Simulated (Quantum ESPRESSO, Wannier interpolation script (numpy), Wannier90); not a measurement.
# Strain and the Hall conductivities of AlNi, part 2 of 2

Aim: follow the Hall conductivities of AlNi as the cell is strained.

Quantum ESPRESSO and Wannier90; PBE, plane waves, spinors with spin–orbit coupling; Wannier interpolation.

So far. Step 2 (SCF on spinors, Quantum ESPRESSO): The run, held to time reversal, converged; its Fermi energy lies at 14.32 eV on this program's zero. Step 7 (The state with spin–orbit coupling, Quantum ESPRESSO): The run, held to time reversal, converged; its Fermi energy lies at 15.42 eV on this program's zero.

The database entry behind the starting cell differs from later determinations by our own check (about 0.2 % short), so it need not match the best structure at ambient conditions.

## (8) Wannier90

Level of this step: PBE plane-wave DFT on spinors with spin-orbit coupling, PseudoDojo norm-conserving fully relativistic potentials; Wannier functions (Wannier90).

Wannier90 is run for this member, with no localisation steps.

Contents of w.win:

```
num_wann = 26
num_bands = 54
exclude_bands = 1-8
dis_win_max = 54.5
dis_froz_max = 18.42
dis_num_iter = 100
dis_conv_tol = 1e-7
dis_mix_ratio = 0.8
num_iter = 0
conv_tol = 1e-6
conv_window = 4
num_print_cycles = 50
guiding_centres = true
spinors = true
spn_formatted = true
write_u_matrices = true
begin projections
f=0.000000,0.000000,0.000000:s;p
f=0.500000,0.500000,0.500000:s;p;d
end projections
begin unit_cell_cart
ang
 2.82218758 0.00000000 0.00000000
 0.00000000 2.82218758 0.00000000
 0.00000000 0.00000000 2.82218758
end unit_cell_cart
begin atoms_frac
Al 0.00000000 0.00000000 0.00000000
Ni 0.50000000 0.50000000 0.50000000
end atoms_frac
mp_grid = 5 5 5
begin kpoints
 0.0000000000 0.0000000000 0.0000000000
 0.0000000000 0.0000000000 0.2000000000
 0.0000000000 0.0000000000 0.4000000000
 ... (the rest of the uniform mesh)
end kpoints
```

Command:

```bash
> OMP_NUM_THREADS=1 mpirun -n 4 wannier90.x w > wannier90.out
```

The program printed:

```text
[excerpt: banners, tables of k-points and intermediate centres left out]
                                    SYSTEM
                                    ------
                              Lattice Vectors (Ang)
                    a_1     2.822188   0.000000   0.000000
                    a_2     0.000000   2.822188   0.000000
                    a_3     0.000000   0.000000   2.822188
                   Unit Cell Volume:      22.47800  (Ang^3)
                        Reciprocal-Space Vectors (Ang^-1)
                    b_1     2.226353   0.000000   0.000000
[...]
 All done: wannier90 exiting
```

Read from the output:

| Item | Value |
| --- | --- |
| gauge-invariant spread | 17.68 Å² |
| diagonal spread | 9.62e-6 Å² |
| off-diagonal spread | 13.79 Å² |
| total spread | 31.47 Å² |

Interpolated by postw90 (geninterp) along a path through the zone, the model misses the run's bands near the Fermi energy by 51 meV r.m.s. (152 meV at most).

## (9) Sums over the zone

The same sums are made on Wannier90's model.

Contents of berry.in:

```
seed = w
model = wannier90
reduce_mesh = true
fermi_energy = 15.41765
temperature = 300
threads = 4
electrons = 13
meshes = 35 35 35  75 75 75  110 110 110
outer_window = 3.44 54.5
frozen_window = 3.44 18.42
l_leaves_out = 4  # p shells of the metals
broadening = 0.2
```

Command:

```bash
> python berry.py berry.in
```

The program printed:

```text
Wannier interpolation of Berry-phase quantities

 bands 54, functions 26, k-points 125 (5 5 5), neighbours 6
 states in the outer window: 46 to 52; frozen: 12 to 16
 subspace: Omega_I = 17.6829 A^2 [...]; least singular value of the projections 3.82e-01; [...]; share on the trial orbitals 0.9585
 total spread 31.4698 A^2
   n      centre (A)                     spread (A^2)
   1    0.0000    0.0000    0.0000     1.6312
   2    0.0000    0.0000    0.0000     1.6312
   3    0.0000    0.0000    0.0000     1.5250
   4    0.0000    0.0000    0.0000     1.5250
   5    0.0000    0.0000    0.0000     1.5250
   6    0.0000    0.0000    0.0000     1.5250
[...]
sums are averaged over 96 operations of the point group (48 with time reversal)
 Fermi level of the model for 13 electrons at 300 K: 15.2354 eV (-182 meV from the typed one)
 model ready after 4 s

 anomalous Hall conductivity at the Fermi level (S/cm)
   mesh            T = 0: yz          zx          xy    |  T: yz          zx          xy       seconds   points summed
   35   35   35          0.0         0.0         0.0  |         0.0         0.0         0.0      12.8     42875
   75   75   75          0.0         0.0         0.0  |         0.0         0.0         0.0       4.6     15000
  110  110  110          0.0         0.0         0.0  |         0.0         0.0         0.0      13.5     45500
 mesh 35 35 35: spin Hall z:xy x:yz y:zx     138.4     138.4     138.4; orbital     689.0     689.0     689.0; Nernst   0.000   0.000   0.000
 mesh 75 75 75: spin Hall z:xy x:yz y:zx     136.7     136.7     136.7; orbital     692.6     692.6     692.6; Nernst   0.000   0.000   0.000
 mesh 110 110 110: spin Hall z:xy x:yz y:zx     143.4     143.4     143.4; orbital     685.4     685.4     685.4; Nernst   0.000   0.000   0.000
 largest part removed by the averaging on the shifted mesh 35 35 35 (noise of model and mesh): ahc 0, shc 16, ohc 54

 at the Fermi level, T = 300 K: states below 13.000, density of states 0.881 /eV a cell
[...]
plasma energies xx yy zz (eV):    7.034    7.034    7.034
[...]
spin Hall conductivity ((hbar/e) S/cm); rows current, columns field
   x         0.0        0.0        0.0
             0.0        0.0      143.4
             0.0     -143.4        0.0
   y         0.0        0.0     -143.4
             0.0        0.0        0.0
           143.4        0.0        0.0
   z         0.0      143.4        0.0
          -143.4        0.0        0.0
             0.0        0.0        0.0
 orbital (atom-centred) Hall conductivity ((hbar/e) S/cm); rows current, columns field
   x         0.0        0.0        0.0
             0.0        0.0      685.4
             0.0     -685.4        0.0
   y         0.0        0.0     -685.4
             0.0        0.0        0.0
           685.4        0.0        0.0
   z         0.0      685.4        0.0
          -685.4        0.0        0.0
             0.0        0.0        0.0
[...]
done after 35 s
```

It took 35 s on 4 threads; peak memory 0.4 GiB.

The model misses the run's bands near the Fermi energy by more than 50 meV r.m.s. or 400 meV, so its sums are not taken as properties.

Numbers from this step:

| Item | Value |
| --- | --- |
| least singular value of the projections | 0.3824 |
| miss along the path near the Fermi energy, r.m.s. | 0.0513 eV |
| miss along the path near the Fermi energy, largest | 0.1517 eV |

## (10) Results

```yaml
comparison: none obtained
```

What this shows: Fewer than two runs gave values that stand (unstrained: the model missed its limits, volume strain -0.060: the model missed its limits, volume strain -0.030: the model missed its limits and volume strain +0.030: the model missed its limits), so the series gives no comparison.

[Logs and program files are shortened in this print: banners, set-up blocks, solver, clock and traceback lines can be left out without a mark of their own.]

[Logs are printed without paths, hosts, clocks, repeated set-up lines and the standing remarks that a program may print on its own settings, such as how far it seeks lower states.]

[Hosts, paths, dates, database ids (printed as entryN), source tags and the programs' standing remarks are cut or masked in the printed files.]

[Where a cell is said to come from a database of computed structures, the database is the Materials Project.]

[Lattice constants of own cells that a recipe calls measured were typed without a cited source.]

[This study's Quantum ESPRESSO runs used version 7.5.]
